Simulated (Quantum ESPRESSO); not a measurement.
## How volume moves the moments of KFeF3

How does volume change the magnetic state of KFeF3?

Program: Quantum ESPRESSO 7.5. Level of theory: PBEsol with U = 4.5 eV on Fe d (ortho-atomic projectors); plane waves with GBRV 1.5 PBEsol potentials, no spin-orbit coupling. Results are calculated unless marked as measured.

**1. The structure**

The structure is cubic, space group Pm-3m (No. 221). The conventional cell has a = 4.120 Å, b = 4.120 Å, c = 4.120 Å, α = 90.00°, β = 90.00°, γ = 90.00°. Nearest to K lie 12 F at 2.91 Å. Nearest to Fe lie 6 F at 2.06 Å. Nearest to F lie 2 Fe at 2.06 Å and 4 K at 2.91 Å. Farther neighbours and most contacts between anions are not listed.

Structure file:

```cif
data_structure
_symmetry_space_group_name_H-M 'Pm-3m'
_symmetry_Int_Tables_number 221
_cell_length_a 4.1198
_cell_length_b 4.1198
_cell_length_c 4.1198
_cell_angle_alpha 90.000
_cell_angle_beta 90.000
_cell_angle_gamma 90.000
_cell_volume 69.92
loop_
_atom_site_label
_atom_site_type_symbol
_atom_site_symmetry_multiplicity
_atom_site_Wyckoff_symbol
_atom_site_fract_x
_atom_site_fract_y
_atom_site_fract_z
_atom_site_occupancy
K1 K 1 b 0.50000 0.50000 0.50000 1
Fe1 Fe 1 a 0.00000 0.00000 0.00000 1
F1 F 3 d 0.50000 0.00000 0.00000 1
```

The cell comes from the Crystallography Open Database.

**2. Volume 0.8, ferro +**

All lengths scale alike; the factor is that of the volume. Atoms keep their fractional places. Seeded atoms are those given a starting moment.

The input, pw.in:

```
&CONTROL
  calculation = 'scf'
  prefix = 'pwscf'
  outdir = './tmp'
  pseudo_dir = './pseudo'
  disk_io = 'nowf'
  tprnfor = .true.
  tstress = .true.
/
&SYSTEM
  ibrav = 0
  nat = 5
  ntyp = 3
  ecutwfc = 40
  ecutrho = 280
  nbnd = 34
  occupations = 'smearing'
  smearing = 'fd'
  degauss = 0.00367493
  nspin = 2
  starting_magnetization(1) = 0
  starting_magnetization(2) = 0.25
  starting_magnetization(3) = 0
/
&ELECTRONS
  conv_thr = 1d-08
  electron_maxstep = 150
  mixing_beta = 0.3
/
ATOMIC_SPECIES
K      39.0983 k_pbesol_v1.4.uspp.F.UPF
Fe     55.8450 fe_pbesol_v1.5.uspp.F.UPF
F      18.9984 f_pbesol_v1.4.uspp.F.UPF
CELL_PARAMETERS bohr
   7.2272264499    0.0000000000    0.0000000000
   0.0000000000    7.2272264499    0.0000000000
   0.0000000000    0.0000000000    7.2272264499
ATOMIC_POSITIONS crystal
K       0.5000000000    0.5000000000    0.5000000000
Fe      0.0000000000    0.0000000000    0.0000000000
F       0.5000000000    0.0000000000    0.0000000000
F       0.0000000000    0.5000000000    0.0000000000
F       0.0000000000    0.0000000000    0.5000000000
K_POINTS automatic
6 6 6 0 0 0
HUBBARD {ortho-atomic}
U Fe-3d 4.5000
```

The run is started by

```sh
OMP_NUM_THREADS=1 mpirun -n 4 pw.x -nk 4 -in pw.in > pw.out
```

Log:

```text
Program PWSCF v.7.5 starts

     Message from routine setup:
     using ibrav=0 with symmetry is DISCOURAGED, use correct ibrav instead

     K-points division:     npool     =       4
     Subspace diagonalization in iterative solution of the eigenvalue problem:

     bravais-lattice index     =            0
     lattice parameter (alat)  =       7.2272  a.u.
     unit-cell volume          =     377.4983 (a.u.)^3
     number of atoms/cell      =            5
     number of atomic types    =            3
     number of electrons       =        46.00
     number of Kohn-Sham states=           34
     kinetic-energy cutoff     =      40.0000  Ry
     charge density cutoff     =     280.0000  Ry
     scf convergence threshold =      1.0E-08
     mixing beta               =       0.3000
     number of iterations used =            8  plain     mixing
     Exchange-correlation= SLA  PW   PSX  PSC
                           (   1   4  10   8   0   0   0)
     Hubbard projectors: ortho-atomic
     Hubbard parameters of DFT+U (Dudarev formulation) in eV:
     U(Fe-3d) =  4.5000

     Internal variables: lda_plus_u =T, lda_plus_u_kind = 0

     Internal variables: orbital_resolved =F, hub_pot_fix =F, apply_U = F

     celldm(1)=   7.227226  celldm(2)=   0.000000  celldm(3)=   0.000000
     celldm(4)=   0.000000  celldm(5)=   0.000000  celldm(6)=   0.000000

     crystal axes: (cart. coord. in units of alat)
               a(1) = (   1.000000   0.000000   0.000000 )
               a(2) = (   0.000000   1.000000   0.000000 )
               a(3) = (   0.000000   0.000000   1.000000 )

     reciprocal axes: (cart. coord. in units 2 pi/alat)
               b(1) = (  1.000000  0.000000  0.000000 )
               b(2) = (  0.000000  1.000000  0.000000 )
               b(3) = (  0.000000  0.000000  1.000000 )

     PseudoPot. # 1 for K  read from file:
     k_pbesol_v1.4.uspp.F.UPF
     Pseudo is Ultrasoft + core correction, Zval =  9.0

     PseudoPot. # 2 for Fe read from file:
     fe_pbesol_v1.5.uspp.F.UPF
     Pseudo is Ultrasoft + core correction, Zval = 16.0

     PseudoPot. # 3 for F  read from file:
     f_pbesol_v1.4.uspp.F.UPF
     Pseudo is Ultrasoft, Zval =  7.0

     atomic species   valence    mass     pseudopotential
     K                 9.00    39.09830     K ( 1.00)
     Fe               16.00    55.84500     Fe( 1.00)
     F                 7.00    18.99840     F ( 1.00)

     Starting magnetic structure
     atomic species   magnetization
     K               0.000
     Fe              0.250
     F               0.000

     48 Sym. Ops., with inversion, found

   Cartesian axes

     site n.     atom                  positions (alat units)
         1        K      tau(   1) = (   0.5000000   0.5000000   0.5000000  )
         2        Fe     tau(   2) = (   0.0000000   0.0000000   0.0000000  )
         3        F      tau(   3) = (   0.5000000   0.0000000   0.0000000  )
         4        F      tau(   4) = (   0.0000000   0.5000000   0.0000000  )
         5        F      tau(   5) = (   0.0000000   0.0000000   0.5000000  )

     number of k points=    20  Fermi-Dirac smearing, width (Ry)=  0.0037
                       cart. coord. in units 2pi/alat
        k(    1) = (   0.0000000   0.0000000   0.0000000), wk =   0.0046296
        k(    2) = (   0.0000000   0.0000000   0.1666667), wk =   0.0277778
        k(    3) = (   0.0000000   0.0000000   0.3333333), wk =   0.0277778
        k(    4) = (   0.0000000   0.0000000  -0.5000000), wk =   0.0138889
        k(    5) = (   0.0000000   0.1666667   0.1666667), wk =   0.0555556
        [... 15 further k-points ...]

     Dense  grid:    29855 G-vectors     FFT dimensions: (  40,  40,  40)

     Smooth grid:    12965 G-vectors     FFT dimensions: (  30,  30,  30)

     Check: negative core charge=   -0.000025
     Generating pointlists ...
     new r_m :   0.2917 (alat units)  2.1080 (a.u.) for type    1
     new r_m :   0.2063 (alat units)  1.4906 (a.u.) for type    2
     new r_m :   0.2063 (alat units)  1.4906 (a.u.) for type    3

     Initial potential from superposition of free atoms

     starting charge      44.4963, renormalised to      46.0000

     STARTING HUBBARD OCCUPATIONS:

     =================== HUBBARD OCCUPATIONS ===================
     ------------------------ ATOM    2 ------------------------
     Tr[ns(  2)] (up, down, total) =   5.00000  0.00000  5.00000
     Atomic magnetic moment for atom   2 =   5.00000
     [... lines left out ...]
     Number of occupied Hubbard levels =    5.0000

     Atomic wfc used for Hubbard projectors are orthogonalized

     Starting wfcs are   33 randomized atomic wfcs +    1 random wfcs

     Self-consistent Calculation

     iteration #  1     ecut=    40.00 Ry     beta= 0.30
     Davidson diagonalization with overlap
     ethr =  1.00E-02,  avg # of iterations =  6.4

     =================== HUBBARD OCCUPATIONS ===================
     ------------------------ ATOM    2 ------------------------
     Tr[ns(  2)] (up, down, total) =   4.95674  1.19381  6.15055
     Atomic magnetic moment for atom   2 =   3.76293
     [... lines left out ...]
     Number of occupied Hubbard levels =    6.1505

     Threshold (ethr) on eigenvalues was too large:
     Diagonalizing with lowered threshold

     Davidson diagonalization with overlap
     ethr =  2.85E-04,  avg # of iterations =  2.6

     total energy              =    -452.80491240 Ry
     estimated scf accuracy    <       0.13398936 Ry

     total magnetization       =     4.00 Bohr mag/cell
     absolute magnetization    =     4.01 Bohr mag/cell

     iteration #  2     ecut=    40.00 Ry     beta= 0.30
     Davidson diagonalization with overlap
     ethr =  2.91E-04,  avg # of iterations =  2.8

     total energy              =    -452.80544672 Ry
     estimated scf accuracy    <       0.04051736 Ry

     total magnetization       =     4.00 Bohr mag/cell
     absolute magnetization    =     4.01 Bohr mag/cell

     [... further iterations left out ...]

     iteration # 10     ecut=    40.00 Ry     beta= 0.30
     Davidson diagonalization with overlap
     ethr =  4.29E-10,  avg # of iterations =  3.9

     total energy              =    -452.81033312 Ry
     estimated scf accuracy    <       0.00000008 Ry

     total magnetization       =     4.00 Bohr mag/cell
     absolute magnetization    =     4.04 Bohr mag/cell

     iteration # 11     ecut=    40.00 Ry     beta= 0.30
     Davidson diagonalization with overlap
     ethr =  1.73E-10,  avg # of iterations =  2.6

     Magnetic moment per site  (integrated on atomic sphere of radius R)
     atom   1 (R=0.292)  charge=  7.5193  magn= -0.0039
     atom   2 (R=0.206)  charge= 13.0575  magn=  3.3688
     atom   3 (R=0.206)  charge=  6.3975  magn=  0.0935
     atom   4 (R=0.206)  charge=  6.3975  magn=  0.0935
     atom   5 (R=0.206)  charge=  6.3975  magn=  0.0935

     End of self-consistent calculation

     =================== HUBBARD OCCUPATIONS ===================
     ------------------------ ATOM    2 ------------------------
     Tr[ns(  2)] (up, down, total) =   4.95980  1.23618  6.19598
     Atomic magnetic moment for atom   2 =   3.72362
     [... lines left out ...]
     Number of occupied Hubbard levels =    6.1960

     [... lines left out ...]
     the Fermi energy is    12.0686 ev

!    total energy              =    -452.81033321 Ry
     estimated scf accuracy    <          2.6E-09 Ry
     smearing contrib. (-TS)   =      -0.00172816 Ry
     internal energy E=F+TS    =    -452.80860505 Ry

     The total energy is F=E-TS. E is the sum of the following terms:
     one-electron contribution =    -254.74513821 Ry
     hartree contribution      =     153.01123187 Ry
     xc contribution           =     -66.17010164 Ry
     ewald contribution        =    -285.05133080 Ry
     Hubbard energy            =       0.14673373 Ry

     total magnetization       =     4.00 Bohr mag/cell
     absolute magnetization    =     4.04 Bohr mag/cell

     convergence has been achieved in  11 iterations

     Forces acting on atoms (cartesian axes, Ry/au):

     atom    1 type  1   force =     0.00000000    0.00000000    0.00000000
     atom    2 type  2   force =     0.00000000    0.00000000    0.00000000
     atom    3 type  3   force =     0.00000000    0.00000000    0.00000000
     atom    4 type  3   force =     0.00000000    0.00000000    0.00000000
     atom    5 type  3   force =     0.00000000    0.00000000    0.00000000

     Total force =     0.000000     Total SCF correction =     0.000000

     Computing stress (Cartesian axis) and pressure

          total   stress  (Ry/bohr**3)                   (kbar)     P=      249.78
   0.00169796   0.00000000   0.00000000          249.78        0.00        0.00
   0.00000000   0.00169796   0.00000000            0.00      249.78        0.00
   0.00000000   0.00000000   0.00169796            0.00        0.00      249.78

=------------------------------------------------------------------------------=
   JOB DONE.
=------------------------------------------------------------------------------=
```

Wall time 17 s (4 MPI ranks of Intel Xeon 6975P-C (Granite Rapids), shared host); peak memory 0.44 GiB.

Spin moment in the atom's sphere by atom:

| atom | spin moment in the atom's sphere (μB) |
| --- | --- |
| K1 | 0.00 |
| Fe2 | 3.37 |
| F3 | 0.09 |
| F4 | 0.09 |
| F5 | 0.09 |

Read from the output:

* smearing term TS: 0.02351 eV
* pressure: 24.98 GPa
* magnetization: 4 μB
* absolute magnetization: 4.04 μB
* final state: ferromagnetic

**3. Volume 0.8, antiferro q=(1/2,1/2,1/2) +-**

The wavevector q is in fractions of the reciprocal vectors of the crystal's primitive cell, as the cells of these inputs are built from it; moments change sign between cells as cos(2π q·R).

The input, pw.in:

```
&CONTROL
  calculation = 'scf'
  prefix = 'pwscf'
  outdir = './tmp'
  pseudo_dir = './pseudo'
  disk_io = 'nowf'
  tprnfor = .true.
  tstress = .true.
/
&SYSTEM
  ibrav = 0
  nat = 10
  ntyp = 4
  ecutwfc = 40
  ecutrho = 280
  nbnd = 60
  occupations = 'smearing'
  smearing = 'fd'
  degauss = 0.00367493
  nspin = 2
  starting_magnetization(1) = 0
  starting_magnetization(2) = 0.25
  starting_magnetization(3) = -0.25
  starting_magnetization(4) = 0
/
&ELECTRONS
  conv_thr = 2d-08
  electron_maxstep = 150
  mixing_beta = 0.3
/
ATOMIC_SPECIES
K      39.0983 k_pbesol_v1.4.uspp.F.UPF
Fe1    55.8450 fe_pbesol_v1.5.uspp.F.UPF
Fe2    55.8450 fe_pbesol_v1.5.uspp.F.UPF
F      18.9984 f_pbesol_v1.4.uspp.F.UPF
CELL_PARAMETERS bohr
  14.4544528999    0.0000000000    0.0000000000
   7.2272264499    7.2272264499    0.0000000000
   7.2272264499    0.0000000000    7.2272264499
ATOMIC_POSITIONS crystal
K       0.7500000000    0.5000000000    0.5000000000
K       0.2500000000    0.5000000000    0.5000000000
Fe1     0.0000000000    0.0000000000    0.0000000000
Fe2     0.5000000000    0.0000000000    0.0000000000
F       0.2500000000    0.0000000000    0.0000000000
F       0.7500000000    0.0000000000    0.0000000000
F       0.7500000000    0.5000000000    0.0000000000
F       0.2500000000    0.5000000000    0.0000000000
F       0.7500000000    0.0000000000    0.5000000000
F       0.2500000000    0.0000000000    0.5000000000
K_POINTS automatic
3 6 6 0 0 0
HUBBARD {ortho-atomic}
U Fe1-3d 4.5000
U Fe2-3d 4.5000
```

Log:

```text
     [... lines left out ...]
Program PWSCF v.7.5 starts
     [... lines left out ...]
     number of atoms/cell      =           10
     [... lines left out ...]
     number of electrons       =        92.00
     number of Kohn-Sham states=           60
     kinetic-energy cutoff     =      40.0000  Ry
     charge density cutoff     =     280.0000  Ry
     scf convergence threshold =      2.0E-08
     [... lines left out ...]
     48 Sym. Ops., with inversion, found
     [... lines left out ...]
     number of k points=    10  Fermi-Dirac smearing, width (Ry)=  0.0037
     [... lines left out ...]
     iteration # 17     ecut=    40.00 Ry     beta= 0.30
     [... lines left out ...]
     Magnetic moment per site  (integrated on atomic sphere of radius R)
     atom   1 (R=0.146)  charge=  7.5194  magn= -0.0000
     atom   2 (R=0.146)  charge=  7.5194  magn= -0.0000
     atom   3 (R=0.103)  charge= 13.0684  magn=  3.3070
     atom   4 (R=0.103)  charge= 13.0683  magn= -3.3071
     atom   5 (R=0.103)  charge=  6.3976  magn= -0.0000
     atom   6 (R=0.103)  charge=  6.3976  magn= -0.0000
     atom   7 (R=0.103)  charge=  6.3977  magn= -0.0000
     atom   8 (R=0.103)  charge=  6.3977  magn= -0.0000
     atom   9 (R=0.103)  charge=  6.3977  magn= -0.0000
     atom  10 (R=0.103)  charge=  6.3977  magn= -0.0000
     [... lines left out ...]
     Tr[ns(  3)] (up, down, total) =   4.94684  1.25743  6.20428
     [... lines left out ...]
     Tr[ns(  4)] (up, down, total) =   1.25733  4.94684  6.20417
     [... lines left out ...]
     the Fermi energy is    12.2186 ev
!    total energy              =    -905.59474249 Ry
     estimated scf accuracy    <          4.0E-09 Ry
     smearing contrib. (-TS)   =      -0.01333195 Ry
     [... lines left out ...]
     total magnetization       =    -0.00 Bohr mag/cell
     absolute magnetization    =     7.53 Bohr mag/cell
     convergence has been achieved in  17 iterations
     [... lines left out ...]
     Total force =     0.000038     Total SCF correction =     0.000203
     [... lines left out ...]
          total   stress  (Ry/bohr**3)                   (kbar)     P=      258.31
     [... lines left out ...]
```

It took 71 s on 4 MPI ranks; peak memory 0.73 GiB.

Spin moment in the atom's sphere by atom:

| atom | spin moment in the atom's sphere (μB) |
| --- | --- |
| K1 | 0.00 |
| K2 | 0.00 |
| Fe3 | 3.31 |
| Fe4 | -3.31 |
| F5 | 0.00 |
| F6 | 0.00 |
| F7 | 0.00 |
| F8 | 0.00 |
| F9 | 0.00 |
| F10 | 0.00 |

Numbers from this step:

| Property | Result |
| --- | --- |
| smearing term TS | 0.1814 eV |
| pressure | 25.83 GPa |
| magnetization | 0 μB |
| absolute magnetization | 7.531 μB |
| final state | antiferromagnetic |

**4. Volume 0.8, no spin polarisation**

The input, pw.in:

```
&CONTROL
  calculation = 'scf'
  prefix = 'pwscf'
  outdir = './tmp'
  pseudo_dir = './pseudo'
  disk_io = 'nowf'
  tprnfor = .true.
  tstress = .true.
/
&SYSTEM
  ibrav = 0
  nat = 5
  ntyp = 3
  ecutwfc = 40
  ecutrho = 280
  nbnd = 32
  occupations = 'smearing'
  smearing = 'fd'
  degauss = 0.00367493
/
&ELECTRONS
  conv_thr = 1d-08
  electron_maxstep = 150
  mixing_beta = 0.3
/
ATOMIC_SPECIES
K      39.0983 k_pbesol_v1.4.uspp.F.UPF
Fe     55.8450 fe_pbesol_v1.5.uspp.F.UPF
F      18.9984 f_pbesol_v1.4.uspp.F.UPF
CELL_PARAMETERS bohr
   7.2272264499    0.0000000000    0.0000000000
   0.0000000000    7.2272264499    0.0000000000
   0.0000000000    0.0000000000    7.2272264499
ATOMIC_POSITIONS crystal
K       0.5000000000    0.5000000000    0.5000000000
Fe      0.0000000000    0.0000000000    0.0000000000
F       0.5000000000    0.0000000000    0.0000000000
F       0.0000000000    0.5000000000    0.0000000000
F       0.0000000000    0.0000000000    0.5000000000
K_POINTS automatic
6 6 6 0 0 0
HUBBARD {ortho-atomic}
U Fe-3d 4.5000
```

Log:

```text
     [... lines left out ...]
Program PWSCF v.7.5 starts
     [... lines left out ...]
     number of atoms/cell      =            5
     [... lines left out ...]
     number of electrons       =        46.00
     number of Kohn-Sham states=           32
     kinetic-energy cutoff     =      40.0000  Ry
     charge density cutoff     =     280.0000  Ry
     scf convergence threshold =      1.0E-08
     [... lines left out ...]
     48 Sym. Ops., with inversion, found
     [... lines left out ...]
     number of k points=    20  Fermi-Dirac smearing, width (Ry)=  0.0037
     [... lines left out ...]
     iteration # 11     ecut=    40.00 Ry     beta= 0.30
     [... lines left out ...]
     Tr[ns(  2)] =   6.36892
     [... lines left out ...]
     the Fermi energy is     9.9920 ev
!    total energy              =    -452.80140710 Ry
     estimated scf accuracy    <          8.2E-10 Ry
     smearing contrib. (-TS)   =      -0.00000000 Ry
     [... lines left out ...]
     convergence has been achieved in  11 iterations
     [... lines left out ...]
     Total force =     0.000000     Total SCF correction =     0.000000
     [... lines left out ...]
          total   stress  (Ry/bohr**3)                   (kbar)     P=      105.18
     [... lines left out ...]
```

It took 9.4 s on 4 MPI ranks; peak memory 0.39 GiB; 37 s of CPU time.

Read from the output:

* smearing term TS: 2.58e-14 eV
* pressure: 10.52 GPa
* final state: non-magnetic (no spin polarisation)

[end of part 1 of 2]

[Logs and program files are shortened in this print: banners, set-up blocks, solver, clock and traceback lines can be left out without a mark of their own.]

[Logs are printed without paths, hosts, clocks, repeated set-up lines and the standing remarks that a program may print on its own settings, such as how far it seeks lower states.]

[Hosts, paths, dates, database ids (printed as entryN), source tags and the programs' standing remarks are cut or masked in the printed files.]

[Where a cell is said to come from a database of computed structures, the database is the Materials Project.]
